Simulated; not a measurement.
## Charge state 0 of V_Sr in SrAl2S4 (Cccm)

Wanted: the geometry of V_Sr at charge 0 in SrAl2S4 (Cccm), and the states that it brings. We take a cell of 56 host atoms with 1 Sr taken out.

Main program and level: unnamed code; plane-wave PAW DFT, PBEsol; relaxation and single points of a defect supercell.

## Step 1: Set-up

The cell holds 55 atoms: 7 Sr, 16 Al and 32 S. Cell: a = 14.695 Å, b = 11.978 Å, c = 11.937 Å, α = 75.8°, β = 52.2°, γ = 52.0°. It derives from SrAl2S4 (space group Cccm). Nearest the centre at fractional (0.875, 0.375, 0.125): S30 at 3.07 Å, S26 at 3.07 Å, S34 at 3.07 Å, S37 at 3.07 Å, S46 at 3.11 Å, S42 at 3.11 Å, S43 at 3.11 Å, S44 at 3.11 Å.

The host's dielectric constants go in as inputs: (5.15, 4.65, 4.64) for the electrons alone, (9.32, 8.46, 7.92) with the ions, from a response run on this crystal (DFPT, PBEsol) at that run's own cell.

The cell's shortest repeat is 11.8 Å.

Spin is on, and the cell's moment is fixed at 2 μB.

## Step 2: Relaxing the atoms, PBEsol

Random displacements of about 0.05 Å break the site symmetry at the start, so that the relaxation can reach a distorted minimum if there is one. Forces are taken at one point at (¼, ¼, ¼). The moment is locked at 2 μB to get this spin state; other moments, where tried, are runs of their own.

q0_M2.relax/input.yaml reads:

```yaml
crystal:
  lattice:
    - [0.0, 10.36681709, 10.41477452]
    - [5.91708563, 0.0, 10.41477452]
    - [5.91708563, 10.36681709, 0.0]
  atoms:
    - { symbol: Sr, position: [0.375, 0.875, 0.125] }
    - { symbol: Sr, position: [0.375, 0.875, 0.625] }
    - { symbol: Sr, position: [0.875, 0.375, 0.125] }
    - { symbol: Sr, position: [0.875, 0.375, 0.625] }
    - { symbol: Sr, position: [0.125, 0.625, 0.375] }
    - { symbol: Sr, position: [0.125, 0.625, 0.875] }
    - { symbol: Sr, position: [0.625, 0.125, 0.375] }
    - { symbol: Sr, position: [0.625, 0.125, 0.875] }
    - { symbol: Al, position: [0.11860939, 0.88139061, 0.11981368] }
    - { symbol: Al, position: [0.11860939, 0.88139061, 0.61981368] }
    - { symbol: Al, position: [0.61860939, 0.38139061, 0.11981368] }
    - { symbol: Al, position: [0.61860939, 0.38139061, 0.61981368] }
    - { symbol: Al, position: [0.38139061, 0.61860939, 0.38018632] }
    - { symbol: Al, position: [0.38139061, 0.61860939, 0.88018632] }
    - { symbol: Al, position: [0.88139061, 0.11860939, 0.38018632] }
    - { symbol: Al, position: [0.88139061, 0.11860939, 0.88018632] }
    - { symbol: Al, position: [0.36981368, 0.13018632, 0.36860939] }
    - { symbol: Al, position: [0.36981368, 0.13018632, 0.86860939] }
    - { symbol: Al, position: [0.86981368, 0.63018632, 0.36860939] }
    - { symbol: Al, position: [0.86981368, 0.63018632, 0.86860939] }
    - { symbol: Al, position: [0.13018632, 0.36981368, 0.13139061] }
    - { symbol: Al, position: [0.13018632, 0.36981368, 0.63139061] }
    - { symbol: Al, position: [0.63018632, 0.86981368, 0.13139061] }
    - { symbol: Al, position: [0.63018632, 0.86981368, 0.63139061] }
    - { symbol: S, position: [0.32363615, 0.67636385, 0.09106717] }
    - { symbol: S, position: [0.32363615, 0.67636385, 0.59106717] }
    - { symbol: S, position: [0.82363615, 0.17636385, 0.09106717] }
    - { symbol: S, position: [0.82363615, 0.17636385, 0.59106717] }
    - { symbol: S, position: [0.17636385, 0.82363615, 0.40893283] }
    - { symbol: S, position: [0.17636385, 0.82363615, 0.90893283] }
    - { symbol: S, position: [0.67636385, 0.32363615, 0.40893283] }
    - { symbol: S, position: [0.67636385, 0.32363615, 0.90893283] }
    - { symbol: S, position: [0.34106717, 0.15893283, 0.07363615] }
    - { symbol: S, position: [0.34106717, 0.15893283, 0.57363615] }
    - { symbol: S, position: [0.84106717, 0.65893283, 0.07363615] }
    - { symbol: S, position: [0.84106717, 0.65893283, 0.57363615] }
    - { symbol: S, position: [0.15893283, 0.34106717, 0.42636385] }
    - { symbol: S, position: [0.15893283, 0.34106717, 0.92636385] }
    - { symbol: S, position: [0.65893283, 0.84106717, 0.42636385] }
    - { symbol: S, position: [0.65893283, 0.84106717, 0.92636385] }
    - { symbol: S, position: [0.41743096, 0.91743096, 0.33256904] }
    - { symbol: S, position: [0.41743096, 0.91743096, 0.83256904] }
    - { symbol: S, position: [0.91743096, 0.41743096, 0.33256904] }
    - { symbol: S, position: [0.91743096, 0.41743096, 0.83256904] }
    - { symbol: S, position: [0.08256904, 0.08256904, 0.16743096] }
    - { symbol: S, position: [0.08256904, 0.08256904, 0.66743096] }
    - { symbol: S, position: [0.58256904, 0.58256904, 0.16743096] }
    - { symbol: S, position: [0.58256904, 0.58256904, 0.66743096] }
    - { symbol: S, position: [0.08256904, 0.58256904, 0.16743096] }
    - { symbol: S, position: [0.08256904, 0.58256904, 0.66743096] }
    - { symbol: S, position: [0.58256904, 0.08256904, 0.16743096] }
    - { symbol: S, position: [0.58256904, 0.08256904, 0.66743096] }
    - { symbol: S, position: [0.41743096, 0.41743096, 0.33256904] }
    - { symbol: S, position: [0.41743096, 0.41743096, 0.83256904] }
    - { symbol: S, position: [0.91743096, 0.91743096, 0.33256904] }
    - { symbol: S, position: [0.91743096, 0.91743096, 0.83256904] }
  supercell: [1, 1, 1]
  defects: [{ vacancy: 2 }]
basis:
  ecutwfc: 420
  xc_grid: 2
hamiltonian:
  xc: pbesol
kpoints:
  mp_grid: { grid: [1, 1, 1], shift: [0.25, 0.25, 0.25] }
magnetization:
  spin_polarized: true
  initial_magnetization: 2
  spin_locking: { lock_magnetization: hard }
scf:
  occupations: { method: fixed }
  max_iter: 100
output:
  forces: true
  charged_corrections: { epsilon: [5.15, 4.65, 4.64], static_epsilon: [9.32, 8.46, 7.92] }
relax:
  f_tol: 0.02
  max_steps: 80
  random_displacement: { amplitude: 0.05, seed: 7224 }
checkpoint:
  write: "../q0_M2.relax.run"
  compress: false
  write_wavefunctions: true
  write_every: 100000
```

Run with:

```bash
> dft run input.yaml --threads 4 --pin off --max-ram 7536MiB --backend cpu --events-out ev --progress --plain --runs-dir out
```

Numbers of over 12 decimals in the logs are rounded to 6 here.

The log of the run:

```text
[... repeated set-up lines and file paths are left out, and long positions are rounded to six places ...]
Engine: dft, aarch64-unknown-linux-gnu
Pseudopotentials: kind: paw
Pseudopotential: Sr, paw, valence charge 10, recommended cutoff 420 eV (normal), Sr.paw
Pseudopotential: Al, paw, valence charge 3, recommended cutoff 420 eV (normal), Al.paw
Pseudopotential: S, paw, valence charge 6, recommended cutoff 420 eV (normal), S.paw
Functional definition: PBEsol
  exchange = pbesol_x
  correlation = pbesol_c
Crystal: 55 atoms, lattice volume = 1277.713 Å³
Basis set: ecut = 420 eV, 24919 PW (Γ), exchange–correlation on 200×162×160 points (8 copies of the dense FFT grid, shifted against one another)
Bands: 211, of which v1, the nominal top of the filled ones, is band 155 counted from 1 (154 counted from 0)
Symmetry: 1 space group operations
k-points: 1
Non-local potential: Sr, projectors of the file, l = 0: 3, l = 1: 2, l = 2: 2
Non-local potential: Al, projectors of the file, l = 0: 2, l = 1: 2, l = 2: 1
Non-local potential: S, projectors of the file, l = 0: 2, l = 1: 2, l = 2: 2
PAW form: soft (Blöchl's): semilocal exchange-correlation on the pseudo side does not see the compensation charge
PAW frozen core: Sr, regenerated for the run's functional, and the local potential with it (the file was generated under x = pbe(κ = 0.804, μ = 0.219515), c = pbe(β = 0.066725))
PAW frozen core: Al, regenerated for the run's functional, and the local potential with it (the file was generated under x = pbe(κ = 0.804, μ = 0.219515), c = pbe(β = 0.066725))
PAW frozen core: S, regenerated for the run's functional, and the local potential with it (the file was generated under x = pbe(κ = 0.804, μ = 0.219515), c = pbe(β = 0.066725))
PAW one-centre angular grid: Sr, 110 points (default); XC on 64 Gauss nodes
PAW one-centre angular grid: Al, 110 points (default); XC on 64 Gauss nodes
PAW one-centre angular grid: S, 110 points (default); XC on 64 Gauss nodes
Initial density: superposition of atomic densities (chi_scale 0.1, normalization cell, long waves kept (reshape's long-wave potential 0.25 eV rms))
Starting moments: Σ|m| = 2 μB on 55 of 55 sites
Initial wavefunctions: pseudopotential atomic-orbital guess
Functional: x = pbesol(κ = 0.804, μ = 0.123457), c = pbesol(β = 0.046)
SCF iter   1: F=—  HF=-61241.464009 eV  |F-HF|=—  |Δ(HF+E_count)|=         —  Δρ=1.95e-2 (↑1.85e-2 ↓1.95e-2)  dr2=3.75e1  dr2_m=8.99e-2  M=2.000 μB ∫|m|=2.013 μB  β_m=0.30  ethr=3.10e-3  ⟨swp⟩=8.0  Hψ=2002  notcnv=0  defer=106
preconditioner: auto → Resta (q_TF=auto, 2.155 Å⁻¹)  ε∞=4.0  [insulator: Δε(μ)=0.066 eV  Ē_g=9.549 eV  n_scr=192 (ndim 8)  ℏωp=16.6 eV  f_vac=0.010  ε∞_Penn≈4.0]
spin=Collinear: Resta preconditioning applied to the charge; magnetization (m = ρ↑ − ρ↓) channel mixes plain (no charge-response kernel on spin).
SCF iter   2: F=—  HF=-61234.775239 eV  |F-HF|=—  |Δ(HF+E_count)|=    6.69e0  Δρ=1.35e-2 (↑1.31e-2 ↓1.35e-2)  dr2=1.72e1  dr2_m=3.84e-2  M=2.000 μB ∫|m|=2.015 μB  β_m=0.61  ethr=3.10e-3  ⟨swp⟩=3.5  Hψ=756  notcnv=0  defer=108
SCF iter   3: F=—  HF=-61229.112172 eV  |F-HF|=—  |Δ(HF+E_count)|=    5.66e0  Δρ=7.21e-3 (↑2.96e-3 ↓7.21e-3)  dr2=3.17e0  dr2_m=1.09e-1  M=2.000 μB ∫|m|=2.161 μB  β_m=0.58  ethr=3.10e-3  ⟨swp⟩=3.5  Hψ=875  notcnv=0  defer=108
SCF iter   4: F=—  HF=-61228.861333 eV  |F-HF|=—  |Δ(HF+E_count)|=   2.51e-1  Δρ=3.81e-3 (↑1.85e-3 ↓3.81e-3)  dr2=8.66e-1  dr2_m=2.84e-2  M=2.000 μB ∫|m|=2.116 μB  β_m=0.58  ethr=1.02e-3  ⟨swp⟩=2.5  Hψ=444  notcnv=0  defer=108
SCF iter   5: F=—  HF=-61228.860391 eV  |F-HF|=—  |Δ(HF+E_count)|=   9.43e-4  Δρ=2.97e-3 (↑9.12e-4 ↓2.97e-3)  dr2=5.21e-1  dr2_m=2.07e-2  M=2.000 μB ∫|m|=2.126 μB  β_m=0.50  ethr=2.79e-4  ⟨swp⟩=3.0  Hψ=490  notcnv=0  defer=108
SCF iter   6: F=—  HF=-61228.830306 eV  |F-HF|=—  |Δ(HF+E_count)|=   3.01e-2  Δρ=7.38e-4 (↑5.45e-4 ↓7.38e-4)  dr2=3.19e-2  dr2_m=7.58e-4  M=2.000 μB ∫|m|=2.115 μB  β_m=0.57  ethr=1.68e-4  ⟨swp⟩=2.5  Hψ=331  notcnv=0  defer=108
SCF iter   7: F=—  HF=-61228.843689 eV  |F-HF|=—  |Δ(HF+E_count)|=   1.34e-2  Δρ=5.04e-4 (↑2.39e-4 ↓5.04e-4)  dr2=1.56e-2  dr2_m=5.19e-4  M=2.000 μB ∫|m|=2.120 μB  β_m=0.56  ethr=1.03e-5  ⟨swp⟩=3.5  Hψ=530  notcnv=0  defer=108
SCF iter   8: F=—  HF=-61228.848929 eV  |F-HF|=—  |Δ(HF+E_count)|=   5.24e-3  Δρ=2.65e-4 (↑1.39e-4 ↓2.65e-4)  dr2=4.80e-3  dr2_m=1.39e-4  M=2.000 μB ∫|m|=2.121 μB  β_m=0.60  ethr=5.02e-6  ⟨swp⟩=2.5  Hψ=451  notcnv=0  defer=108
SCF iter   9: F=—  HF=-61228.852970 eV  |F-HF|=—  |Δ(HF+E_count)|=   4.04e-3  Δρ=1.09e-4 (↑7.21e-5 ↓1.09e-4)  dr2=9.94e-4  dr2_m=1.59e-5  M=2.000 μB ∫|m|=2.121 μB  β_m=0.65  ethr=1.55e-6  ⟨swp⟩=2.5  Hψ=549  notcnv=0  defer=108
SCF iter  10: F=—  HF=-61228.854481 eV  |F-HF|=—  |Δ(HF+E_count)|=   1.51e-3  Δρ=7.94e-5 (↑3.12e-5 ↓7.94e-5)  dr2=3.76e-4  dr2_m=1.36e-5  M=2.000 μB ∫|m|=2.121 μB  β_m=0.62  ethr=3.21e-7  ⟨swp⟩=2.5  Hψ=520  notcnv=0  defer=108
SCF iter  11: F=—  HF=-61228.854776 eV  |F-HF|=—  |Δ(HF+E_count)|=   2.95e-4  Δρ=3.86e-5 (↑1.86e-5 ↓3.86e-5)  dr2=8.25e-5  dr2_m=2.97e-6  M=2.000 μB ∫|m|=2.121 μB  β_m=0.61  ethr=1.21e-7  ⟨swp⟩=2.0  Hψ=518  notcnv=0  defer=108
SCF iter  12: F=—  HF=-61228.854840 eV  |F-HF|=—  |Δ(HF+E_count)|=   6.44e-5  Δρ=2.14e-5 (↑1.02e-5 ↓2.14e-5)  dr2=2.73e-5  dr2_m=9.63e-7  M=2.000 μB ∫|m|=2.121 μB  β_m=0.61  ethr=2.66e-8  ⟨swp⟩=2.0  Hψ=509  notcnv=0  defer=108
SCF iter  13: F=—  HF=-61228.854856 eV  |F-HF|=—  |Δ(HF+E_count)|=   1.62e-5  Δρ=1.35e-5 (↑6.10e-6 ↓1.35e-5)  dr2=1.05e-5  dr2_m=4.11e-7  M=2.000 μB ∫|m|=2.121 μB  β_m=0.63  ethr=3.23e-9  ⟨swp⟩=4.0  Hψ=1158  notcnv=0
SCF iter  14: F=—  HF=-61228.854861 eV  |F-HF|=—  |Δ(HF+E_count)|=   4.94e-6  Δρ=9.09e-6 (↑2.68e-6 ↓9.09e-6)  dr2=4.70e-6  dr2_m=1.88e-7  M=2.000 μB ∫|m|=2.121 μB  β_m=0.51  ethr=3.23e-9  ⟨swp⟩=3.0  Hψ=944  notcnv=0
SCF iter  15: F=-61228.854862 eV  HF=-61228.854862 eV  |F-HF|=8.16e-8  |Δ(HF+E_count)|=   2.77e-7  Δρ=2.60e-6 (↑1.46e-6 ↓2.60e-6)  dr2=3.37e-7  dr2_m=1.24e-8  M=2.000 μB ∫|m|=2.121 μB  ethr=1.52e-9  ⟨swp⟩=3.0  Hψ=866  notcnv=0
SCF 1 converged in 15 iterations: F = -61228.854862 eV  dr2 = 3.37e-7
  greatest PAW one-centre occupation: 0.986 electrons in one spin orbital (limit 2), on the Sr atom at site 2 (counted from 0), in its partial waves of l = 0
relax step   1: F+E_penalty+E_count = -61228.85486176 eV  Δ(F+E_penalty+E_count) = +0.000e0 eV  max|allowed force component| = 1.038e0 eV/Å  Δτ_max = 0.0000 Å  (15 SCF iters, dr2 threshold 1.00e-5 eV, accepted)
[... the SCF cycles and remarks between the steps are left out from here to the last step ...]
relax step   2: F+E_penalty+E_count = -61229.37079403 eV  Δ(F+E_penalty+E_count) = -5.159e-1 eV  max|allowed force component| = 4.453e-1 eV/Å  Δτ_max = 0.0978 Å  (9 SCF iters, dr2 threshold 6.73e-5 eV, accepted)
relax step   3: F+E_penalty+E_count = -61229.49142866 eV  Δ(F+E_penalty+E_count) = -1.206e-1 eV  max|allowed force component| = 4.791e-2 eV/Å  Δτ_max = 0.0599 Å  (9 SCF iters, dr2 threshold 1.24e-5 eV, accepted)
relax step   4: F+E_penalty+E_count = -61229.49329511 eV  Δ(F+E_penalty+E_count) = -1.866e-3 eV  max|allowed force component| = 3.929e-2 eV/Å  Δτ_max = 0.0236 Å  (12 SCF iters, accepted)
relax step   5: F+E_penalty+E_count = -61229.49327158 eV  Δ(F+E_penalty+E_count) = +2.353e-5 eV  max|allowed force component| = 4.840e-2 eV/Å  Δτ_max = 0.0219 Å  (11 SCF iters, rejected (line search))
SCF iter   1: F=—  HF=-61229.494498 eV  |F-HF|=—  |Δ(HF+E_count)|=         —  Δρ=2.13e-4 (↑1.73e-4 ↓2.13e-4)  dr2=2.34e-3  dr2_m=5.91e-5  M=2.000 μB ∫|m|=2.126 μB  β_m=0.30  ethr=6.17e-6  ⟨swp⟩=5.5  Hψ=1053  notcnv=0  defer=108
SCF iter   2: F=—  HF=-61229.494215 eV  |F-HF|=—  |Δ(HF+E_count)|=   2.83e-4  Δρ=1.28e-4 (↑1.24e-4 ↓1.28e-4)  dr2=7.45e-4  dr2_m=9.73e-6  M=2.000 μB ∫|m|=2.126 μB  β_m=0.41  ethr=7.56e-7  ⟨swp⟩=1.0  Hψ=438  notcnv=0  defer=108
SCF iter   3: F=—  HF=-61229.494097 eV  |F-HF|=—  |Δ(HF+E_count)|=   1.19e-4  Δρ=8.43e-5 (↑7.40e-5 ↓8.43e-5)  dr2=3.38e-4  dr2_m=8.01e-6  M=2.000 μB ∫|m|=2.126 μB  β_m=0.59  ethr=2.40e-7  ⟨swp⟩=2.0  Hψ=608  notcnv=0  defer=107
SCF iter   4: F=—  HF=-61229.494058 eV  |F-HF|=—  |Δ(HF+E_count)|=   3.89e-5  Δρ=4.72e-5 (↑1.31e-5 ↓4.72e-5)  dr2=1.21e-4  dr2_m=5.58e-6  M=2.000 μB ∫|m|=2.126 μB  β_m=0.49  ethr=1.09e-7  ⟨swp⟩=3.0  Hψ=736  notcnv=0  defer=100
SCF iter   5: F=—  HF=-61229.494076 eV  |F-HF|=—  |Δ(HF+E_count)|=   1.81e-5  Δρ=1.53e-5 (↑9.01e-6 ↓1.53e-5)  dr2=1.39e-5  dr2_m=4.49e-7  M=2.000 μB ∫|m|=2.126 μB  β_m=0.52  ethr=3.89e-8  ⟨swp⟩=1.5  Hψ=330  notcnv=0  defer=100
SCF iter   6: F=—  HF=-61229.495079 eV  |F-HF|=—  |Δ(HF+E_count)|=   1.00e-3  Δρ=8.00e-6 (↑4.05e-6 ↓8.00e-6)  dr2=3.90e-6  dr2_m=1.19e-7  M=2.000 μB ∫|m|=2.126 μB  β_m=0.48  ethr=4.47e-9  ⟨swp⟩=2.5  Hψ=498  notcnv=0  defer=100
SCF iter   7: F=—  HF=-61229.495079 eV  |F-HF|=—  |Δ(HF+E_count)|=   1.12e-7  Δρ=2.19e-6 (↑1.92e-6 ↓2.19e-6)  dr2=1.99e-7  dr2_m=5.36e-9  M=2.000 μB ∫|m|=2.126 μB  β_m=0.58  ethr=1.26e-9  ⟨swp⟩=2.0  Hψ=435  notcnv=0  defer=100
iter 8 did not close the SCF: its close was put off for a magnetic moment that had not settled (scf_convergence_deferred on its scf_iter line)
SCF iter   8: F=-61229.495079 eV  HF=-61229.495079 eV  |F-HF|=2.38e-8  |Δ(HF+E_count)|=   1.26e-7  Δρ=8.91e-7 (↑7.31e-7 ↓8.91e-7)  dr2=4.76e-8  dr2_m=9.28e-10  M=2.000 μB ∫|m|=2.126 μB  β_m=0.68  ethr=3.23e-11  ⟨swp⟩=3.5  Hψ=1056  notcnv=0
SCF iter   9: F=-61229.495079 eV  HF=-61229.495079 eV  |F-HF|=4.90e-9  |Δ(HF+E_count)|=   3.43e-8  Δρ=2.89e-7 (↑2.22e-7 ↓2.89e-7)  dr2=7.53e-9  dr2_m=7.48e-11  M=2.000 μB ∫|m|=2.126 μB  ethr=1.54e-11  ⟨swp⟩=2.0  Hψ=1048  notcnv=0
SCF 6 converged in 9 iterations: F = -61229.495079 eV  dr2 = 7.53e-9
relax step   6: F+E_penalty+E_count = -61229.49507933 eV  Δ(F+E_penalty+E_count) = -1.784e-3 eV  max|allowed force component| = 1.033e-2 eV/Å  Δτ_max = 0.0109 Å  (9 SCF iters, accepted)
NSCF: frozen V_eff on 1 k-points
the band table was solved once a step of the walk had ended and its energy, with any forces and stress, was formed, with the checks that follow a solve (2410 applications of the Hamiltonian). They found nothing against the state; [...]
SCF converged after 9 iterations
Stability checked in part: among states of this total moment the steps that led to this state did not find it unstable. No probe was made; neither looks for a lower state of another moment (fixed_total_moment; see scf.lower_state_search)
Magnetization: 2.0000 μB (156.0000 up, 154.0000 down)
Absolute magnetization: 2.1243 μB (∫|ρ↑−ρ↓|, with the PAW one-centre terms)
Spin contamination: 0.0015 ħ² per cell (⟨S²⟩ above its minimum at these occupations)
Per-site moments (μB) at R_I (Å): [(0.00386309, 1.264933), (0.0016845, 1.271240), (0.00423282, 1.266792), [... 52 left out ...]
Free energy (F): -61229.495079 eV
Harris-Foulkes:  -61229.495079 eV  (|F-HF|=4.90e-9)
Internal energy: -61229.495079 eV  (E = F + TS)
E sigma→0 (E₀):  -61229.495079 eV
Fermi energy:    4.012981 (↑ 3.986819, ↓ 4.012981) eV
--- Per-component energies (eV) ---
  E_band       = -979.483931
  E_kinetic    = 5530.208485
  E_local      = -10105.714048  (includes V_loc(G=0)·N_el)
  E_nonlocal   = 2500.630194
  E_hartree    = 3009.375600
  E_xc         = -4923.346200
  E_vxc        = -4412.793773  (∫ρ·V_xc dr)
  E_paw        = -44482.836949  (= ΣΔE_a)
  E_vpaw       = -510.566009  (= ΣTr[D̂ρ^β])
  E_aug_tail   = 0.000001  (compensation charges beyond the density's cutoff)
  E_ewald      = -12761.041196
  E_core_change = 3.229034  (= ΣΔE_core)
  E_smearing   = -0.000000  (= −TS)
  E_closure    = 0.000000  (closes the sum)
  Σ components = -61229.495079   (vs F -61229.495079, Δ=0.00e0)
--- Forces (eV/Å), atoms counted from 1 ---
  atom   1  Sr     0.00122510    -0.00585543     0.00130520
  atom   2  Sr     0.00112732     0.00065378     0.00297207
  [... 7 atoms left out ...]
  atom  10  Al    -0.00718660     0.00146385    -0.00246515
  [... 9 atoms left out ...]
  atom  20  Al     0.00571540     0.00441893    -0.00374401
  [... 5 atoms left out ...]
  atom  26  S      0.00284384     0.00117417     0.00173847
  [... 3 atoms left out ...]
  atom  30  S      0.00165341     0.00288804    -0.00141752
  [... 3 atoms left out ...]
  atom  34  S     -0.00278417    -0.00149786    -0.00115757
  [... 2 atoms left out ...]
  atom  37  S     -0.00494750    -0.00170172     0.00159741
  [... 4 atoms left out ...]
  atom  42  S      0.00264255    -0.00113623     0.00360788
  atom  43  S     -0.00150483    -0.00123694    -0.00145232
  atom  44  S     -0.00484696     0.00059641    -0.00325527
  [... 1 atom left out ...]
  atom  46  S     -0.00103543    -0.00214978     0.00129596
  [... 9 atoms left out ...]
  max |Σ_I F_I| component: 2.34e-5 eV/Å
--- Band table (eV) ---
  k-point 0 ↑: bands = ["-29.5507", "-29.5352", "-29.5006", "-29.4362", [... 203 left out ...] "10.3706", "10.4238", "10.4548", "10.4721"]
  k-point 0 ↓: bands = ["-29.5497", "-29.5346", "-29.4999", "-29.4342", [... 203 left out ...] "10.3882", "10.4385", "10.4739", "10.4881"]
--- Relaxed structure (6 steps of the walk, 5 accepted, 0 SCFs on fresh bases) ---
  F+E_penalty+E_count = -61229.49507933 eV   max|allowed force component| = 1.033e-2 eV/Å
  atoms:
    - { symbol: Sr, position: [0.375325, 0.876611, 0.124474] }
    - { symbol: Sr, position: [0.374939, 0.875258, 0.625011] }
    [... 7 atoms left out ...]
    - { symbol: Al, position: [0.626189, 0.381739, 0.119232] }
    [... 9 atoms left out ...]
    - { symbol: Al, position: [0.124461, 0.369760, 0.130233] }
    [... 5 atoms left out ...]
    - { symbol: S, position: [0.826138, 0.171776, 0.091123] }
    [... 3 atoms left out ...]
    - { symbol: S, position: [0.670706, 0.327723, 0.411256] }
    [... 3 atoms left out ...]
    - { symbol: S, position: [0.840806, 0.660897, 0.077000] }
    [... 2 atoms left out ...]
    - { symbol: S, position: [0.161534, 0.341110, 0.921201] }
    [... 4 atoms left out ...]
    - { symbol: S, position: [0.915802, 0.417154, 0.336978] }
    - { symbol: S, position: [0.916969, 0.415702, 0.830573] }
    - { symbol: S, position: [0.088069, 0.080710, 0.164455] }
    [... 1 atom left out ...]
    - { symbol: S, position: [0.579541, 0.588822, 0.166910] }
    [... 9 atoms left out ...]
```

Wall time 3.1 min (4 threads of Arm Neoverse V1, shared host); peak memory 3 GiB; 12 min of CPU time.

The steps of the relaxation:

```
step  energy less that of the first step (eV)  largest force component (eV/Å)
   1                                   0.0000                          1.0380
   2                                  -0.5159                          0.4453
   3                                  -0.6366                          0.0479
   4                                  -0.6384                          0.0393
   5                                  -0.6384                          0.0484
   6                                  -0.6402                          0.0103
```

Relaxation step 5 was tried and not accepted.

The atoms that moved most (Å, from the sites as typed, ahead of the random displacement, the mean shift of all atoms taken out):

```csv
atom,dx,dy,dz,length
Al14,0.007,-0.086,0.081,0.119
Al19,0.007,0.077,-0.073,0.106
Al10,-0.004,0.070,0.077,0.105
Al20,-0.010,-0.074,-0.065,0.099
S46,0.031,-0.039,0.028,0.057
S30,0.035,-0.037,-0.022,0.055
S44,-0.031,0.024,0.033,0.051
S37,-0.033,-0.029,0.022,0.049
```

The largest force component ends at 0.0103 eV/Å, within the tolerance of 0.02 eV/Å. The energy fell by 0.64 eV, counted from the randomly displaced start.

The atoms nearest to the centre after the run:

```csv
atom,distance (Å)
S34,3.095
S30,3.096
S26,3.098
S37,3.104
S44,3.137
S43,3.138
S42,3.142
S46,3.150
```

(Continued in part 2 of 2.)

[Logs are printed without paths, hosts, clocks, repeated set-up lines and the standing remarks that a program may print on its own settings, such as how far it seeks lower states.]

[Hosts, paths, dates, database ids (printed as entryN), source tags and the programs' standing remarks are cut or masked in the printed files.]

[A defect's name tells the site on which it was built; relaxed atoms can leave that site.]

[For some hosts the program warned that the k-mesh of the response run may be too coarse for force constants and the static dielectric constant; such warnings are not shown here.]
